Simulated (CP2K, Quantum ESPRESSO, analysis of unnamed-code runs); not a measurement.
# Cd_S in CdS (F-43m): how far do the levels depend on the basis and the functional? (CP2K)

We place the charge-transition levels of Cd_S in CdS (F-43m) with atom-centred orbitals, then repeat the energies at other levels of method to see what holds. Model: a cell of 64 host atoms with 1 S taken out and 1 Cd put in.

Calculated with CP2K 2026.2; CP2K Gaussian and plane waves DFT, PBEsol, SR-DZVP basis, GTH potentials; charged supercells in a uniform background, point-charge correction with alignment at far sites; energies and band edges count from a defect-free reference that was run again at each level.

## 1. The structure

The cell holds 64 atoms: 33 Cd and 31 S. Cell: a = 11.772 Å, b = 11.772 Å, c = 11.772 Å, α = 90.0°, β = 90.0°, γ = 90.0°. It derives from CdS (space group F-43m). Nearest the centre at fractional (0.376, 0.375, 0.625): Cd16 at 0.00 Å, Cd12 at 2.54 Å, Cd27 at 2.55 Å, Cd42 at 2.55 Å, Cd57 at 2.55 Å, S46 at 4.15 Å, S7 at 4.16 Å, S14 at 4.16 Å.

Known beforehand: the electronic dielectric constant, 7.56, and the static one, 11.23, from a response run on this crystal (DFPT, PBEsol, Quantum ESPRESSO) at that run's own cell.

The cell's shortest repeat is 11.8 Å.

The lattice is that of the generated start and is not relaxed at this level, so the cell is under some stress. The defect cells started from host positions that belonged to a slightly different cell and were relaxed from there (far atoms can keep part of that offset, which is not corrected); the defect-free reference was therefore run again, with its atoms relaxed in this cell from the symmetric sites after random displacements of about 0.02 Å, and all energies, band edges, site potentials and the largest displacements by state count from it. The distances above are those of the first positions.

## 2. Band edges

Levels are counted from the valence top, which comes from the defect-free supercell, zone centre alone; the energy of the host comes from the defect-free supercell at the defects' own k-points, so that the host's part of the sampling error cancels.

The reference run again (same program, basis, grids and k-point as the defect cells; input and log not shown here) gives a total energy of -48945.732 eV, 0.005 eV below the mismatched cell, a highest filled level at 3.016 eV and a lowest empty one at 3.898 eV on its own zero.

The gap at this level is 0.88 eV.

Test of the sampling: at the zone centre alone the host's energy lies 20 meV an atom above its value on a dense mesh of the primitive cell, both taken in plane waves, a warning that formation energies at this sampling may be off by tenths of an eV.

## 3. Relaxing each charge state

Each state starts from the atoms near the defect displaced at random, so that no symmetry of the ideal site is imposed. An odd electron count needs spin polarisation, and the total moment is held fixed to keep the state apart from its neighbours in spin. Charge 0 is shown in full.

defect.inp reads:

```
&GLOBAL
  PROJECT defect
  RUN_TYPE GEO_OPT
  PRINT_LEVEL LOW
&END GLOBAL
&FORCE_EVAL
  METHOD QS
  &DFT
    BASIS_SET_FILE_NAME BASIS_MOLOPT
    POTENTIAL_FILE_NAME GTH_POTENTIALS
    &MGRID
      CUTOFF 500
      REL_CUTOFF 45
      NGRIDS 5
    &END MGRID
    &QS
      METHOD GPW
      EPS_DEFAULT 1.0E-10
      EXTRAPOLATION USE_PREV_P
    &END QS
    &SCF
      SCF_GUESS ATOMIC
      EPS_SCF 1.0E-5
      MAX_SCF 150
      ADDED_MOS 16
      CHOLESKY OFF
      EPS_EIGVAL 1.0E-7
      &DIAGONALIZATION ON
        ALGORITHM STANDARD
      &END DIAGONALIZATION
      &MIXING ON
        METHOD BROYDEN_MIXING
        ALPHA 0.4
        BETA 1.5
        NBUFFER 8
      &END MIXING
      &SMEAR ON
        METHOD FERMI_DIRAC
        ELECTRONIC_TEMPERATURE [K] 116.045
      &END SMEAR
    &END SCF
    &XC
      &XC_FUNCTIONAL
        &GGA_X_PBE_SOL
        &END GGA_X_PBE_SOL
        &GGA_C_PBE_SOL
        &END GGA_C_PBE_SOL
      &END XC_FUNCTIONAL
    &END XC
    &PRINT
      &KPOINTS ON
      &END KPOINTS
      &MULLIKEN ON
        &EACH
          QS_SCF 0
          GEO_OPT 0
          CELL_OPT 0
          MD 0
        &END EACH
        ADD_LAST NUMERIC
      &END MULLIKEN
      &MO ON
        ENERGIES T
        OCCUPATION_NUMBERS T
        &EACH
          QS_SCF 0
          GEO_OPT 0
          CELL_OPT 0
          MD 0
        &END EACH
        ADD_LAST NUMERIC
      &END MO
      &E_DENSITY_CUBE ON
        STRIDE 2 2 2
        &EACH
          QS_SCF 0
          GEO_OPT 0
          CELL_OPT 0
          MD 0
        &END EACH
        ADD_LAST NUMERIC
      &END E_DENSITY_CUBE
      &V_HARTREE_CUBE ON
        STRIDE 2 2 2
        &EACH
          QS_SCF 0
          GEO_OPT 0
          CELL_OPT 0
          MD 0
        &END EACH
        ADD_LAST NUMERIC
      &END V_HARTREE_CUBE
    &END PRINT
  &END DFT
  &SUBSYS
    &CELL
      A 11.7718140000 0.0000000000 0.0000000000
      B 0.0000000000 11.7718140000 0.0000000000
      C 0.0000000000 0.0000000000 11.7718140000
      PERIODIC XYZ
    &END CELL
    &COORD
      Cd  0.0170386094 -0.0000553594 0.0033688281
      Cd  0.0159306094 2.9418246406 2.9519888281
      Cd  2.9490576094 0.0029946406 2.9520668281
      Cd  2.9385516094 2.9428196406 -0.0002821719
      S   1.4818446094 1.4722856406 1.4780948281
      S   1.4655745657 4.3712457612 4.4330354207
      S   4.3909018701 1.5238625542 4.4361370468
      S   4.4075916094 4.4101186406 1.4733248281
      Cd  0.0034936094 -0.0016043594 5.8841288281
      Cd  -0.0009293906 2.9453896406 8.8221218281
      Cd  2.9380796094 0.0012726406 8.8156188281
      Cd  2.9931079657 2.9600101287 5.8822742998
      S   1.4989460483 1.4629441870 7.3922569595
      S   1.4493168839 4.4427279814 10.3235084091
      S   4.3696539866 1.4568599908 10.2586150637
      Cd  4.3820361956 4.3965459543 7.3802754947
      Cd  0.0056866094 5.8823746406 0.0027488281
      Cd  0.0036256094 8.8252956406 2.9435448281
      Cd  2.9379986094 5.8822596406 2.9412558281
      Cd  2.9513616094 8.8255696406 0.0119928281
      S   1.4726646094 7.3555346406 1.4726298281
      S   1.4763896094 10.2907326406 4.4145468281
      S   4.4191870698 7.3940134091 4.4325042460
      S   4.4174306094 10.2980686406 1.4790998281
      Cd  -0.0030573906 5.8860566406 5.8907338281
      Cd  0.0066646094 8.8198306406 8.8290878281
      Cd  2.9477075090 5.9330490073 8.7979408171
      Cd  2.9481716094 8.8179896406 5.8811978281
      S   1.4582573175 7.3203099726 7.3197959341
      S   1.4813216094 10.2899376406 10.2953098281
      S   4.3742516125 7.3664638904 10.3212731969
      S   4.4159286094 10.2949956406 7.3484558281
      Cd  5.8793426094 0.0112146406 0.0054508281
      Cd  5.8803026094 2.9502016406 2.9498348281
      Cd  8.8245796094 0.0103806406 2.9373688281
      Cd  8.8326376094 2.9472176406 0.0058268281
      S   7.3504986094 1.4840366406 1.4732228281
      S   7.3871373566 4.4068114838 4.3762843380
      S   10.2955406094 1.4740116406 4.4146628281
      S   10.3055666094 4.4092456406 1.4788958281
      Cd  5.8863186094 0.0070856406 5.8825858281
      Cd  5.9186567548 2.9712160507 8.8085507374
      Cd  8.8271686094 0.0048456406 8.8302448281
      Cd  8.8205026094 2.9434286406 5.8831748281
      S   7.3083472153 1.4670581778 7.3443278299
      S   7.3682306358 4.3696834830 10.3189653696
      S   10.3015336094 1.4719296406 10.2993488281
      S   10.2867976094 4.4158506406 7.3565538281
      Cd  5.8823486094 5.8827046406 0.0100138281
      Cd  5.8892876094 8.8229056406 2.9400098281
      Cd  8.8317116094 5.8814056406 2.9422748281
      Cd  8.8267836094 8.8258456406 0.0046088281
      S   7.3597186094 7.3520966406 1.4736658281
      S   7.3543236094 10.2987986406 4.4087948281
      S   10.2948496094 7.3556816406 4.4144598281
      S   10.2981536094 10.2972236406 1.4725718281
      Cd  5.8642039180 5.8646780450 5.8477576322
      Cd  5.8836976094 8.8297886406 8.8274528281
      Cd  8.8141806094 5.8866656406 8.8254128281
      Cd  8.8275836094 8.8333546406 5.8786788281
      S   7.3537284947 7.3295116205 7.3154064948
      S   7.3522316094 10.2993036406 10.3005028281
      S   10.2930226094 7.3501946406 10.2951738281
      S   10.2970596094 10.2928066406 7.3595888281
    &END COORD
    &KIND Cd
      BASIS_SET DZVP-MOLOPT-SR-GTH-q12
      POTENTIAL GTH-PBE-q12
    &END KIND
    &KIND S
      BASIS_SET DZVP-MOLOPT-SR-GTH-q6
      POTENTIAL GTH-PBE-q6
    &END KIND
    &PRINT
      &ATOMIC_COORDINATES ON
      &END ATOMIC_COORDINATES
      &CELL ON
      &END CELL
    &END PRINT
  &END SUBSYS
  &PRINT
    &FORCES ON
    &END FORCES
  &END PRINT
&END FORCE_EVAL
&MOTION
  &GEO_OPT
    OPTIMIZER BFGS
    MAX_ITER 80
    MAX_FORCE [eV*angstrom^-1] 0.04
    RMS_FORCE [eV*angstrom^-1] 0.04
    MAX_DR 5.0E-2
    RMS_DR 3.0E-2
  &END GEO_OPT
  &PRINT
    &TRAJECTORY ON
    &END TRAJECTORY
    &CELL ON
    &END CELL
    &FORCES ON
    &END FORCES
    &RESTART OFF
    &END RESTART
    &RESTART_HISTORY OFF
    &END RESTART_HISTORY
  &END PRINT
&END MOTION
```

On the command line:

```sh
$ OMP_NUM_THREADS=1 cp2k.psmp -i defect.inp -o defect.out
```

Numbers of over 12 decimals in the logs are rounded to 6 here.

The log of the run:

```text
CP2K| version string:                                       CP2K version 2026.2
 CP2K| Input file name                                                defect.inp

[...]
GLOBAL| Basis set file name                                        BASIS_MOLOPT
 GLOBAL| Potential file name                                      GTH_POTENTIALS
[...]
GLOBAL| Project name                                                     defect
 GLOBAL| Run type                                                        GEO_OPT
[...]
GLOBAL| Total number of message passing processes                             1
 GLOBAL| Number of threads for this process                                    1
[...]
CELL| Volume [angstrom^3]:                                          1631.286245
 CELL| Vector a [angstrom]:      11.772     0.000     0.000   |a| =    11.771814
 CELL| Vector b [angstrom]:       0.000    11.772     0.000   |b| =    11.771814
 CELL| Vector c [angstrom]:       0.000     0.000    11.772   |c| =    11.771814
 CELL| Angle (b,c), alpha [degree]:                                    90.000000
 CELL| Angle (a,c), beta  [degree]:                                    90.000000
 CELL| Angle (a,b), gamma [degree]:                                    90.000000
 CELL| Numerically orthorhombic:                                             YES
 CELL| Periodicity                                                           XYZ

[...]
TOTAL NUMBERS AND MAXIMUM NUMBERS

  Total number of            - Atomic kinds:                                   2
                             - Atoms:                                         64
                             - Shell sets:                                    64
                             - Shells:                                       386
                             - Primitive Cartesian functions:                289
                             - Cartesian basis functions:                   1424
                             - Spherical basis functions:                   1228

  Maximum angular momentum of- Orbital basis functions:                        3
                             - Local part of the GTH pseudopotential:          0
                             - Non-local part of the GTH pseudopotential:      4

 MODULE QUICKSTEP: ATOMIC COORDINATES IN ANGSTROM

   Atom Kind Element         X             Y             Z       Z(eff)     Mass
[... as in the input ...]

 SCF PARAMETERS         Density guess:                                    ATOMIC
                        --------------------------------------------------------
                        max_scf:                                             150
                        max_scf_history:                                       0
                        max_diis:                                              4
                        --------------------------------------------------------
                        eps_scf:                                        1.00E-05
                        eps_scf_history:                                0.00E+00
                        eps_diis:                                       1.00E-01
                        eps_eigval:                                     1.00E-07
                        --------------------------------------------------------
                        level_shift [a.u.]:                             0.000000
                        added MOs                                        16    0
                        --------------------------------------------------------
                        Mixing method:                            BROYDEN_MIXING
                                                charge density mixing in g-space
                        --------------------------------------------------------
                        Smear method:                                FERMI_DIRAC
                        Electronic temperature [K]:                        116.0
                        Electronic temperature [a.u.]:                  3.67E-04
                        Accuracy threshold:                             1.00E-10
                        --------------------------------------------------------
                        No outer SCF

 BFGS| Use rational function optimization for step estimation:                NO
 BFGS| Use model Hessian for initial guess:                                  YES
 BFGS| Restart Hessian:                                                       NO
 BFGS| Trust radius:                                                       0.472

[...]
***                     STARTING GEOMETRY OPTIMIZATION                      ***
 ***                                   BFGS                                  ***
[...]
Extrapolation method: initial_guess

 Number of electrons:                                                        582
 Number of occupied orbitals:                                                291
 Number of molecular orbitals:                                               307

 Number of orbital functions:                                               1228
 Number of independent orbital functions:                                   1228

 SCF WAVEFUNCTION OPTIMIZATION

  Step     Update method    Convergence         Total energy    Change
[...]
OPT| Maximum step size is converged                                         YES
 OPT|
 OPT| RMS step size                                                 0.0070667761
 OPT| Convergence limit for RMS step size                           0.0300000000
 OPT| RMS step size is converged                                             YES
 OPT|
 OPT| Maximum gradient                                              0.0004169708
 OPT| Convergence limit for maximum gradient                        0.0007778762
 OPT| Maximum gradient is converged                                          YES
 OPT|
 OPT| RMS gradient                                                  0.0001223409
 OPT| Convergence limit for RMS gradient                            0.0007778762
 OPT| RMS gradient is converged                                              YES
 OPT| **************************************************************************

[...]
***                    GEOMETRY OPTIMIZATION COMPLETED                      ***
[...]
write_final_structure: Optimization converged, writing XYZ file gladly:
  defect-FINAL-1_5.xyz

 write_final_structure: Optimization converged, writing CIF file gladly:
  defect-FINAL-1_5.cif

 write_final_structure: Done!

                    Reevaluating energy at the minimum

 Extrapolation method: previous_p

 Number of electrons:                                                        582
 Number of occupied orbitals:                                                291
 Number of molecular orbitals:                                               307

 Number of orbital functions:                                               1228
 Number of independent orbital functions:                                   1228

 SCF WAVEFUNCTION OPTIMIZATION

  Step     Update method    Convergence         Total energy    Change
  ------------------------------------------------------------------------------
     1 Broy./Diag. 0.40E+00     0.00001076     -1834.4356692735 -1.83E+03
     2 Broy./Diag. 0.40E+00     0.00000173     -1834.4356694491 -1.76E-07

  *** SCF run converged in     2 steps ***

  Electronic density on regular grids:       -581.9999999965        0.0000000035
  Core density on regular grids:              581.9999999325       -0.0000000675
  Total charge density on r-space grids:       -0.0000000640
  Total charge density g-space grids:          -0.0000000640

  Overlap energy of the core charge distribution:               9.20112e-09
  Self energy of the core charge distribution:              -3186.865162
  Core Hamiltonian energy:                                    961.001494
  Hartree energy:                                             676.296653
  Exchange-correlation energy:                               -284.868654
  Electronic entropic energy:                                  -0.000000
  Fermi energy:                                                 0.175372

  Total energy:                                             -1834.435669
  Total energy (extrapolated to T->0):                      -1834.435669

 MO| EIGENVALUES AND OCCUPATION NUMBERS
 MO|
 MO|  Index      Eigenvalue [a.u.]        Eigenvalue [eV]             Occupation
 [... lower levels ...]
 MO|    282               0.086051               2.341568               2.000000
 MO|    283               0.086081               2.342394               2.000000
 MO|    284               0.086099               2.342861               2.000000
 MO|    285               0.086528               2.354540               2.000000
 MO|    286               0.086597               2.356428               2.000000
 MO|    287               0.086620               2.357061               2.000000
 MO|    288               0.109786               2.987441               2.000000
 MO|    289               0.109822               2.988398               2.000000
 MO|    290               0.109824               2.988462               2.000000
 MO|    291               0.149016               4.054921               2.000000
[...]
MO|    303               0.238244               6.482962               0.000000
 MO|    304               0.238418               6.487682               0.000000
 MO|    305               0.240320               6.539440               0.000000
 MO|    306               0.240423               6.542241               0.000000
 MO|    307               0.251489               6.843375               0.000000
 MO| Sum:                                                             582.000000
 MO| E(Fermi):            0.175372 a.u.          4.772103 eV
 MO| Band gap:            0.038044 a.u.          1.035225 eV

 The electron density is written in Cube    file format to the file:

 defect-ELECTRON_DENSITY-1_5.cube

 !-----------------------------------------------------------------------------!
                     Mulliken Population Analysis

 #  Atom  Element  Kind  Atomic population                           Net charge
       1     Cd       1         11.689132                              0.310868
       2     Cd       1         11.701919                              0.298081
       3     Cd       1         11.702042                              0.297958
       4     Cd       1         11.671046                              0.328954
       5     S        2          6.315841                             -0.315841
       6     S        2          6.305537                             -0.305537
       7     S        2          6.306218                             -0.306218
       8     S        2          6.332464                             -0.332464
       9     Cd       1         11.702166                              0.297834
      10     Cd       1         11.671316                              0.328684
[...]
60     Cd       1         11.701495                              0.298505
      61     S        2          6.305248                             -0.305248
      62     S        2          6.315221                             -0.315221
      63     S        2          6.314838                             -0.314838
      64     S        2          6.313905                             -0.313905
 # Total charge                            582.000000                 -0.000000

 !-----------------------------------------------------------------------------!

 ENERGY| Total FORCE_EVAL ( QS ) energy [hartree]          -1834.435669
```

The job ended after 15 min (1 thread of Arm Neoverse V2, shared host; peak memory 3 GiB).

The steps and moves of this run count from the displaced start.

Relaxation path:

```csv
step,energy less that of the first step (eV)
0,0.0000
1,-1.5243
2,-1.8768
3,-1.9993
4,-2.0287
5,-2.0330
```

The atoms that moved most (Å):

```csv
atom,dx,dy,dz,length
Cd27,-0.317,0.276,0.338,0.540
Cd12,-0.337,-0.308,-0.285,0.538
Cd42,0.275,-0.327,0.322,0.536
Cd57,0.307,0.298,-0.270,0.506
S7,0.061,-0.069,-0.043,0.102
S6,-0.016,0.076,-0.035,0.085
S46,0.012,0.080,0.009,0.082
S31,0.078,0.015,0.002,0.079
```

Neighbours of Cd16 at the end:

```csv
atom,distance (Å)
Cd12,3.062
Cd42,3.068
Cd57,3.069
Cd27,3.069
S14,4.163
S15,4.168
S31,4.172
S61,4.177
S46,4.186
S29,4.186
S13,4.187
S6,4.201
S45,4.204
S23,4.209
S7,4.213
S38,4.227
```

Energies on the run's own zero. States near gap, by row:

```csv
spin,k,band,energy (eV),filled by count
both,0,287,2.357,1
both,0,288,2.987,1
both,0,289,2.988,1
both,0,290,2.989,1
both,0,291,4.055,1
both,0,292,5.09,0
both,0,293,5.096,0
both,0,294,5.103,0
both,0,295,5.934,0
```

[end of part 1 of 2]

[Logs are printed without paths, hosts, clocks, repeated set-up lines and the standing remarks that a program may print on its own settings, such as how far it seeks lower states.]

[Hosts, paths, dates, database ids (printed as entryN), source tags and the programs' standing remarks are cut or masked in the printed files.]

[For some hosts the program warned that the k-mesh of the response run may be too coarse for force constants and the static dielectric constant; such warnings are not shown here.]

[Charge tables in the logs are Mulliken or Hirshfeld populations, whose sizes and signs can differ; where basis functions stand at a vacancy, SIESTA counts their charge against the missing atom's valence.]

[In relaxation paths of CP2K, step 0 can be the structure after the first move, since the trajectory file begins there, and the last row can be the final structure solved once more.]

[This study's Quantum ESPRESSO runs used version 7.5.]
